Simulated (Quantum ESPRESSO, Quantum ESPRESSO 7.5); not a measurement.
**Al(111): a series in the number of layers**

What law, if any, do the results for Al(111) follow against the number of layers?

Program: Quantum ESPRESSO 7.5. Level of theory: plane-wave DFT, PBE, GBRV ultrasoft pseudopotentials. Results are calculated unless marked as measured.

**Measured values to reproduce.**

For Al (clean (111) face), “Properties of real metallic surfaces: Effects of density functional semilocality and van der Waals nonlocality” (2017, arxiv:1702.08515) quotes earlier work: work function (clean (111) face) 4.32 eV.

Most raw output is cut from this account.

## Step 1: The starting structure

It takes space group Fm-3m (No. 225, cubic). The conventional cell has a = 4.050 Å, b = 4.050 Å, c = 4.050 Å, α = 90.00°, β = 90.00°, γ = 90.00°. Al has 12 Al at 2.86 Å nearest.

Set-up: Symmetric 1×1 slabs with 16 Å of vacuum in the starting cell; the two outer layers of each face relax in a periodic cell and the inner ones are held; a run under open boundaries (ESM, bc1) then gives the work function. Cold smearing of 0.02 Ry, one mesh for all thicknesses. The slabs take the lattice constants of the bulk relaxed by the same program.

Members 6, 7, 8 and 10 took the same steps and show in the table alone.

## Step 2: Variable-cell relaxation of the reference

The bulk crystal is relaxed in cell and atoms; the members are built on its lattice constants.

Input file ref.vc.in:

```
&control
  prefix = 'ref.vc'
  outdir = './out'
  pseudo_dir = './pseudo'
  nstep = 40
  forc_conv_thr = 0.0003
  calculation = 'vc-relax'
/
&system
  ibrav = 0
  nat = 1
  ntyp = 1
  ecutwfc = 50
  ecutrho = 250
  occupations = 'smearing'
  smearing = 'mv'
  degauss = 0.02
/
&electrons
  conv_thr = 1e-09
  mixing_beta = 0.4
  electron_maxstep = 120
/
&ions
/
&cell
  press_conv_thr = 0.3
/
ATOMIC_SPECIES
  Al  26.9815  al_pbe_v1.uspp.F.UPF
CELL_PARAMETERS angstrom
  0.00000000000000 2.02500000000000 2.02500000000000
  2.02500000000000 0.00000000000000 2.02500000000000
  2.02500000000000 2.02500000000000 0.00000000000000
ATOMIC_POSITIONS crystal
  Al  0.000000000000 0.000000000000 0.000000000000
K_POINTS automatic
  17 17 17 0 0 0
```

Run with:

```bash
$ OMP_NUM_THREADS=1 mpirun -n 4 pw.x -nk 4 -in ref.vc.in > ref.vc.out
```

Run time: 7.3 s. Hardware: 4 MPI ranks of Arm Neoverse V1, shared host; peak memory 0.19 GiB; 28 s of CPU time.

Relaxation path:

```csv
step,energy less that of the first step (eV),largest force (eV/Å),volume (Å³)
1,0.0000,0.0000,16.61
2,-0.0002,0.0000,16.56
3,-0.0002,0.0000,16.48
4,-0.0002,0.0000,16.48
```

```csv
"conventional cell, symmetrised",before,after,change
a (Å),4.050,4.040,-0.3 %
b (Å),4.050,4.040,-0.3 %
c (Å),4.050,4.040,-0.3 %
volume (Å³/atom),16.61,16.48,-0.8 %
```

The relaxed structure:

```
CELL_PARAMETERS angstrom
0.00000 2.01977 2.01977
2.01977 0.00000 2.01977
2.01977 2.01977 0.00000
ATOMIC_POSITIONS crystal
Al 0.00000 0.00000 0.00000
```

 The last row is no step: it is a fresh SCF in the final cell with a new plane-wave basis, +0 meV from the row before.

Read from the output:

| Item | Value |
| --- | --- |
| free energy | -91.2658 eV |
| Fermi energy | 7.908 eV |

## Step 3: Ground state of the reference

A bulk run at that cell gives the reference energy and levels.

Input file ref.bulk.in:

```
&control
  prefix = 'ref.bulk'
  outdir = './out'
  pseudo_dir = './pseudo'
  calculation = 'scf'
  tprnfor = .true.
/
&system
  ibrav = 0
  nat = 1
  ntyp = 1
  ecutwfc = 40
  ecutrho = 200
  occupations = 'smearing'
  smearing = 'mv'
  degauss = 0.02
/
&electrons
  conv_thr = 1e-09
  mixing_beta = 0.4
  electron_maxstep = 120
/
ATOMIC_SPECIES
  Al  26.9815  al_pbe_v1.uspp.F.UPF
CELL_PARAMETERS angstrom
  0.00000000000000 2.01977479900000 2.01977479900000
  2.01977479900000 0.00000000000000 2.01977479900000
  2.01977479900000 2.01977479900000 0.00000000000000
ATOMIC_POSITIONS crystal
  Al  0.000000000000 0.000000000000 0.000000000000
K_POINTS automatic
  17 17 17 0 0 0
```

Run with:

```bash
$ OMP_NUM_THREADS=1 mpirun -n 4 pw.x -nk 4 -in ref.bulk.in > ref.bulk.out
```

Run time: 2.4 s. Hardware: 4 MPI ranks; peak memory 0.18 GiB; 9.4 s of CPU time.

Read from the output:

| Item | Value |
| --- | --- |
| free energy | -91.2657 eV |

## Step 4: Relaxing the ions, 4 layers

What the set-up leaves free in this member is relaxed.

System of this step: Al(111), 4 layers. The cell holds 4 atoms: 4 Al. Cell: a = 2.856 Å, b = 2.856 Å, c = 22.955 Å, α = 90.0°, β = 90.0°, γ = 60.0°. It derives from Al. Vacuum lies along c.

Input file m0.relax.in:

```
&control
  prefix = 'm0.relax'
  outdir = './out'
  pseudo_dir = './pseudo'
  nstep = 40
  forc_conv_thr = 0.001
  calculation = 'relax'
/
&system
  ibrav = 0
  nat = 4
  ntyp = 1
  ecutwfc = 40
  ecutrho = 200
  occupations = 'smearing'
  smearing = 'mv'
  degauss = 0.02
/
&electrons
  conv_thr = 1e-08
  mixing_beta = 0.4
  electron_maxstep = 120
  mixing_mode = 'local-TF'
/
&ions
/
ATOMIC_SPECIES
  Al  26.9815  al_pbe_v1.uspp.F.UPF
CELL_PARAMETERS angstrom
  2.85639291368519 0.00000000000000 0.00000000000000
  1.42819645684260 2.47370882644123 0.00000000000000
  0.00000000000000 0.00000000000000 22.95541960466500
ATOMIC_POSITIONS crystal
  Al  0.000000000000 0.000000000000 0.347602325204
  Al  0.333333333300 0.333333333300 0.449200775068
  Al  0.666666666700 0.666666666700 0.550799224932
  Al  0.000000000000 0.000000000000 0.652397674796
K_POINTS automatic
  12 12 1 0 0 0
```

Run with:

```bash
$ OMP_NUM_THREADS=1 mpirun -n 4 pw.x -nk 4 -in m0.relax.in > m0.relax.out
```

Wall time 64 s (4 MPI ranks); peak memory 0.34 GiB.

Step by step:

```csv
step,energy less that of the first step (eV),largest force (eV/Å)
1,0.0000,0.1324
2,-0.0007,0.1099
3,-0.0012,0.0856
4,-0.0019,0.0496
5,-0.0022,0.0359
6,-0.0023,0.0356
7,-0.0024,0.0347
8,-0.0024,0.0328
9,-0.0026,0.0297
10,-0.0027,0.0247
```

The atoms that moved most (Å):

```
atom     dx     dy      dz  length
 Al2  0.000  0.000   0.020   0.020
 Al3  0.000  0.000  -0.020   0.020
 Al4  0.000  0.000  -0.010   0.010
 Al1  0.000  0.000   0.010   0.010
```

Final coordinates:

```xyz
4
Lattice="2.8564 0.0000 0.0000 1.4282 2.4737 0.0000 0.0000 0.0000 22.9554" Properties=species:S:1:pos:R:3
Al    0.0000    0.0000    7.9892
Al    1.4282    0.8246   10.3316
Al    2.8564    1.6491   12.6238
Al    0.0000    0.0000   14.9663
```

Numbers from this step:

| Property | Result |
| --- | --- |
| free energy | -364.3043 eV |
| Fermi energy | 0.8905 eV |

## Step 5: Ground state, 4 layers

A run under open boundaries on these atoms gives the vacuum levels.

Input file m0.esm.in:

```
&control
  prefix = 'm0.esm'
  outdir = './out'
  pseudo_dir = './pseudo'
  calculation = 'scf'
  tprnfor = .true.
/
&system
  ibrav = 0
  nat = 4
  ntyp = 1
  ecutwfc = 40
  ecutrho = 200
  occupations = 'smearing'
  smearing = 'mv'
  degauss = 0.02
  assume_isolated = 'esm'
  esm_bc = 'bc1'
/
&electrons
  conv_thr = 1e-08
  mixing_beta = 0.25
  electron_maxstep = 160
  mixing_mode = 'local-TF'
  mixing_ndim = 12
/
ATOMIC_SPECIES
  Al  26.9815  al_pbe_v1.uspp.F.UPF
CELL_PARAMETERS angstrom
  2.85639291368519 0.00000000000000 0.00000000000000
  1.42819645684260 2.47370882644123 0.00000000000000
  0.00000000000000 0.00000000000000 22.95541960466500
ATOMIC_POSITIONS crystal
  Al  0.000000000000 0.000000000000 -0.151970725600
  Al  0.333333333300 0.333333333300 -0.049926895000
  Al  0.666666666700 0.666666666700 0.049926895000
  Al  0.000000000000 0.000000000000 0.151970725600
K_POINTS automatic
  12 12 1 0 0 0
```

Run with:

```bash
$ OMP_NUM_THREADS=1 mpirun -n 4 pw.x -nk 4 -in m0.esm.in > m0.esm.out
```

The job ended after 25 s (4 MPI ranks; peak memory 0.34 GiB; 100 s of CPU time).

This step gave:

| Item | Value |
| --- | --- |
| Fermi energy | -4.016 eV |
| vacuum line at the lower end of the cell, over the Fermi level | 4.016 eV |
| vacuum line at the upper end of the cell, over the Fermi level | 4.016 eV |

The potential energy, planar mean oscillates, so the rows of the table below give means over windows of 1 Å about each position, cut where the curve ends. Its maxima inside the range that stand out by 2 % of the span (Å: eV): -2.3: -0.468, 0.0: -0.697, 2.3: -0.468. Its minima: -3.4: -14.1, -1.1: -14.3, 1.1: -14.3, 3.4: -14.1.

Electrostatic potential energy of an electron; zero at the Fermi level. Potential energy, planar mean against z; means over each step:

```csv
z (Å),"potential energy, planar mean (eV)"
-11,4.02
-10,4.02
-9,4.02
-8,4.02
-7,4.00
-6,3.88
-5,2.47
-4,-7.45
-3,-7.96
-2,-3.49
-1,-11.5
0,-2.26
1,-11.5
2,-3.49
3,-7.96
4,-7.45
5,2.47
6,3.88
7,4.00
8,4.02
9,4.02
10,4.02
11,4.02
```

The vacuum levels are read from the outermost 0.7 Å of the cell on either side.

Inside the slab this potential holds the local part of the pseudopotentials, which can be repulsive at the nuclei; only its value in the vacuum has a meaning of its own.

## Step 6: Relaxation with pw.x, 5 layers

System of this step: Al(111), 5 layers. The cell holds 5 atoms: 5 Al. Cell: a = 2.856 Å, b = 2.856 Å, c = 25.288 Å, α = 90.0°, β = 90.0°, γ = 60.0°. It derives from Al. Vacuum lies along c.

Input file m1.relax.in:

```
&control
  prefix = 'm1.relax'
  outdir = './out'
  pseudo_dir = './pseudo'
  nstep = 40
  forc_conv_thr = 0.001
  calculation = 'relax'
/
&system
  ibrav = 0
  nat = 5
  ntyp = 1
  ecutwfc = 40
  ecutrho = 200
  occupations = 'smearing'
  smearing = 'mv'
  degauss = 0.02
/
&electrons
  conv_thr = 1e-08
  mixing_beta = 0.4
  electron_maxstep = 120
  mixing_mode = 'local-TF'
/
&ions
/
ATOMIC_SPECIES
  Al  26.9815  al_pbe_v1.uspp.F.UPF
CELL_PARAMETERS angstrom
  2.85639291368519 0.00000000000000 0.00000000000000
  1.42819645684260 2.47370882644123 0.00000000000000
  0.00000000000000 0.00000000000000 25.28765465247514
ATOMIC_POSITIONS crystal
  Al  0.666666666700 0.666666666700 0.315543586002
  Al  0.000000000000 0.000000000000 0.407771793001
  Al  0.333333333300 0.333333333300 0.500000000000 0 0 0
  Al  0.666666666700 0.666666666700 0.592228206999
  Al  0.000000000000 0.000000000000 0.684456413998
K_POINTS automatic
  12 12 1 0 0 0
```

Run with:

```bash
$ OMP_NUM_THREADS=1 mpirun -n 4 pw.x -nk 4 -in m1.relax.in > m1.relax.out
```

It took 57 s on 4 MPI ranks; peak memory 0.37 GiB.

Step by step:

```
step  energy less that of the first step (eV)  largest force (eV/Å)
   1                                   0.0000                0.0880
   2                                  -0.0005                0.0784
   3                                  -0.0010                0.0682
   4                                  -0.0016                0.0537
   5                                  -0.0020                0.0333
   6                                  -0.0022                0.0225
```

The atoms that moved most (Å):

```
atom     dx     dy      dz  length
 Al1  0.000  0.000  -0.016   0.016
 Al5  0.000  0.000   0.016   0.016
 Al4  0.000  0.000  -0.011   0.011
 Al2  0.000  0.000   0.011   0.011
```

The relaxed structure:

```cif
data_structure
_symmetry_space_group_name_H-M 'P 1'
_symmetry_Int_Tables_number 1
_cell_length_a 2.8564
_cell_length_b 2.8564
_cell_length_c 25.2877
_cell_angle_alpha 90.000
_cell_angle_beta 90.000
_cell_angle_gamma 60.000
_cell_volume 178.68
loop_
_atom_site_label
_atom_site_type_symbol
_atom_site_fract_x
_atom_site_fract_y
_atom_site_fract_z
_atom_site_occupancy
Al1 Al 0.66667 0.66667 0.31492 1
Al2 Al 0.00000 0.00000 0.40820 1
Al3 Al 0.33333 0.33333 0.50000 1
Al4 Al 0.66667 0.66667 0.59180 1
Al5 Al 0.00000 0.00000 0.68508 1
```

 On the free atoms the largest force ends at 0.022 eV/Å.

Read from the output:

- free energy: -455.6107 eV
- Fermi energy: 1.500 eV

## Step 7: Self-consistent run, 5 layers

Input file m1.esm.in:

```
&control
  prefix = 'm1.esm'
  outdir = './out'
  pseudo_dir = './pseudo'
  calculation = 'scf'
  tprnfor = .true.
/
&system
  ibrav = 0
  nat = 5
  ntyp = 1
  ecutwfc = 40
  ecutrho = 200
  occupations = 'smearing'
  smearing = 'mv'
  degauss = 0.02
  assume_isolated = 'esm'
  esm_bc = 'bc1'
/
&electrons
  conv_thr = 1e-08
  mixing_beta = 0.25
  electron_maxstep = 160
  mixing_mode = 'local-TF'
  mixing_ndim = 12
/
ATOMIC_SPECIES
  Al  26.9815  al_pbe_v1.uspp.F.UPF
CELL_PARAMETERS angstrom
  2.85639291368519 0.00000000000000 0.00000000000000
  1.42819645684260 2.47370882644123 0.00000000000000
  0.00000000000000 0.00000000000000 25.28765465247514
ATOMIC_POSITIONS crystal
  Al  0.666666666700 0.666666666700 -0.185076019300
  Al  0.000000000000 0.000000000000 -0.091802148200
  Al  0.333333333300 0.333333333300 0.000000000000
  Al  0.666666666700 0.666666666700 0.091802148200
  Al  0.000000000000 0.000000000000 0.185076019300
K_POINTS automatic
  12 12 1 0 0 0
```

Run with:

```bash
$ OMP_NUM_THREADS=1 mpirun -n 4 pw.x -nk 4 -in m1.esm.in > m1.esm.out
```

Elapsed: 51 s, on 4 MPI ranks; peak memory 0.37 GiB.

Numbers from this step:

| Quantity | Value |
| --- | --- |
| Fermi energy | -4.101 eV |
| vacuum line at the lower end of the cell, over the Fermi level | 4.101 eV |
| vacuum line at the upper end of the cell, over the Fermi level | 4.101 eV |

Inside the slab this potential holds the local part of the pseudopotentials, which can be repulsive at the nuclei; only its value in the vacuum has a meaning of its own.

## Step 8: Relaxing the ions, 12 layers

System of this step: Al(111), 12 layers. The cell holds 12 atoms: 12 Al. Cell: a = 2.856 Å, b = 2.856 Å, c = 41.613 Å, α = 90.0°, β = 90.0°, γ = 60.0°. It derives from Al. Vacuum lies along c.

Input file m6.relax.in:

```
&control
  prefix = 'm6.relax'
  outdir = './out'
  pseudo_dir = './pseudo'
  nstep = 40
  forc_conv_thr = 0.001
  calculation = 'relax'
/
&system
  ibrav = 0
  nat = 12
  ntyp = 1
  ecutwfc = 40
  ecutrho = 200
  occupations = 'smearing'
  smearing = 'mv'
  degauss = 0.02
/
&electrons
  conv_thr = 1e-08
  mixing_beta = 0.4
  electron_maxstep = 120
  mixing_mode = 'local-TF'
/
&ions
/
ATOMIC_SPECIES
  Al  26.9815  al_pbe_v1.uspp.F.UPF
CELL_PARAMETERS angstrom
  2.85639291368519 0.00000000000000 0.00000000000000
  1.42819645684260 2.47370882644123 0.00000000000000
  0.00000000000000 0.00000000000000 41.61329998714616
ATOMIC_POSITIONS crystal
  Al  0.333333333300 0.333333333300 0.191750167208
  Al  0.666666666700 0.666666666700 0.247795591352
  Al  0.000000000000 0.000000000000 0.303841015496 0 0 0
  Al  0.333333333300 0.333333333300 0.359886439640 0 0 0
  Al  0.666666666700 0.666666666700 0.415931863784 0 0 0
  Al  0.000000000000 0.000000000000 0.471977287928 0 0 0
  Al  0.333333333300 0.333333333300 0.528022712072 0 0 0
  Al  0.666666666700 0.666666666700 0.584068136216 0 0 0
  Al  0.000000000000 0.000000000000 0.640113560360 0 0 0
  Al  0.333333333300 0.333333333300 0.696158984504 0 0 0
  Al  0.666666666700 0.666666666700 0.752204408648
  Al  0.000000000000 0.000000000000 0.808249832792
K_POINTS automatic
  12 12 1 0 0 0
```

Run with:

```bash
$ OMP_NUM_THREADS=1 mpirun -n 4 pw.x -nk 4 -in m6.relax.in > m6.relax.out
```

The job ended after 5.7 min (4 MPI ranks; peak memory 0.58 GiB; 23 min of CPU time).

Relaxation path:

| step | energy less that of the first step (eV) | largest force (eV/Å) |
| --- | --- | --- |
| 1 | 0.0000 | 0.0655 |
| 2 | -0.0003 | 0.0589 |
| 3 | -0.0006 | 0.0518 |
| 4 | -0.0010 | 0.0416 |
| 5 | -0.0013 | 0.0271 |
| 6 | -0.0014 | 0.0134 |

The atoms that moved most (Å):

```
atom     dx     dy      dz  length
 Al1  0.000  0.000  -0.012   0.012
Al12  0.000  0.000   0.012   0.012
Al11  0.000  0.000  -0.010   0.010
 Al2  0.000  0.000   0.010   0.010
```

 On the free atoms the largest force ends at 0.013 eV/Å.

Numbers from this step:

```
free energy  : -1094.3702 eV
Fermi energy : 4.083 eV
```

## Step 9: SCF with pw.x, 12 layers

Input file m6.esm.in:

```
&control
  prefix = 'm6.esm'
  outdir = './out'
  pseudo_dir = './pseudo'
  calculation = 'scf'
  tprnfor = .true.
/
&system
  ibrav = 0
  nat = 12
  ntyp = 1
  ecutwfc = 40
  ecutrho = 200
  occupations = 'smearing'
  smearing = 'mv'
  degauss = 0.02
  assume_isolated = 'esm'
  esm_bc = 'bc1'
/
&electrons
  conv_thr = 1e-08
  mixing_beta = 0.25
  electron_maxstep = 160
  mixing_mode = 'local-TF'
  mixing_ndim = 12
/
ATOMIC_SPECIES
  Al  26.9815  al_pbe_v1.uspp.F.UPF
CELL_PARAMETERS angstrom
  2.85639291368519 0.00000000000000 0.00000000000000
  1.42819645684260 2.47370882644123 0.00000000000000
  0.00000000000000 0.00000000000000 41.61329998714616
ATOMIC_POSITIONS crystal
  Al  0.333333333300 0.333333333300 -0.308547525200
  Al  0.666666666700 0.666666666700 -0.251964453500
  Al  0.000000000000 0.000000000000 -0.196158984500
  Al  0.333333333300 0.333333333300 -0.140113560400
  Al  0.666666666700 0.666666666700 -0.084068136200
  Al  0.000000000000 0.000000000000 -0.028022712100
  Al  0.333333333300 0.333333333300 0.028022712100
  Al  0.666666666700 0.666666666700 0.084068136200
  Al  0.000000000000 0.000000000000 0.140113560400
  Al  0.333333333300 0.333333333300 0.196158984500
  Al  0.666666666700 0.666666666700 0.251964453500
  Al  0.000000000000 0.000000000000 0.308547525200
K_POINTS automatic
  12 12 1 0 0 0
```

Run with:

```bash
$ OMP_NUM_THREADS=1 mpirun -n 4 pw.x -nk 4 -in m6.esm.in > m6.esm.out
```

Wall time 6.3 min (4 MPI ranks); peak memory 0.58 GiB; 25 min of CPU time.

Read from the output:

* Fermi energy: -4.024 eV
* vacuum line at the lower end of the cell, over the Fermi level: 4.024 eV
* vacuum line at the upper end of the cell, over the Fermi level: 4.024 eV

Inside the slab this potential holds the local part of the pseudopotentials, which can be repulsive at the nuclei; only its value in the vacuum has a meaning of its own.

[end of part 1 of 2]

[Logs are printed without paths, hosts, clocks, repeated set-up lines and the standing remarks that a program may print on its own settings, such as how far it seeks lower states.]

[Hosts, paths, dates, database ids (printed as entryN), source tags and the programs' standing remarks are cut or masked in the printed files.]

[Maps of the electrostatic potential energy from the unnamed code leave out the sawtooth potential of an applied field or a dipole correction, so their vacuum need not be flat; planar profiles and work functions include it.]
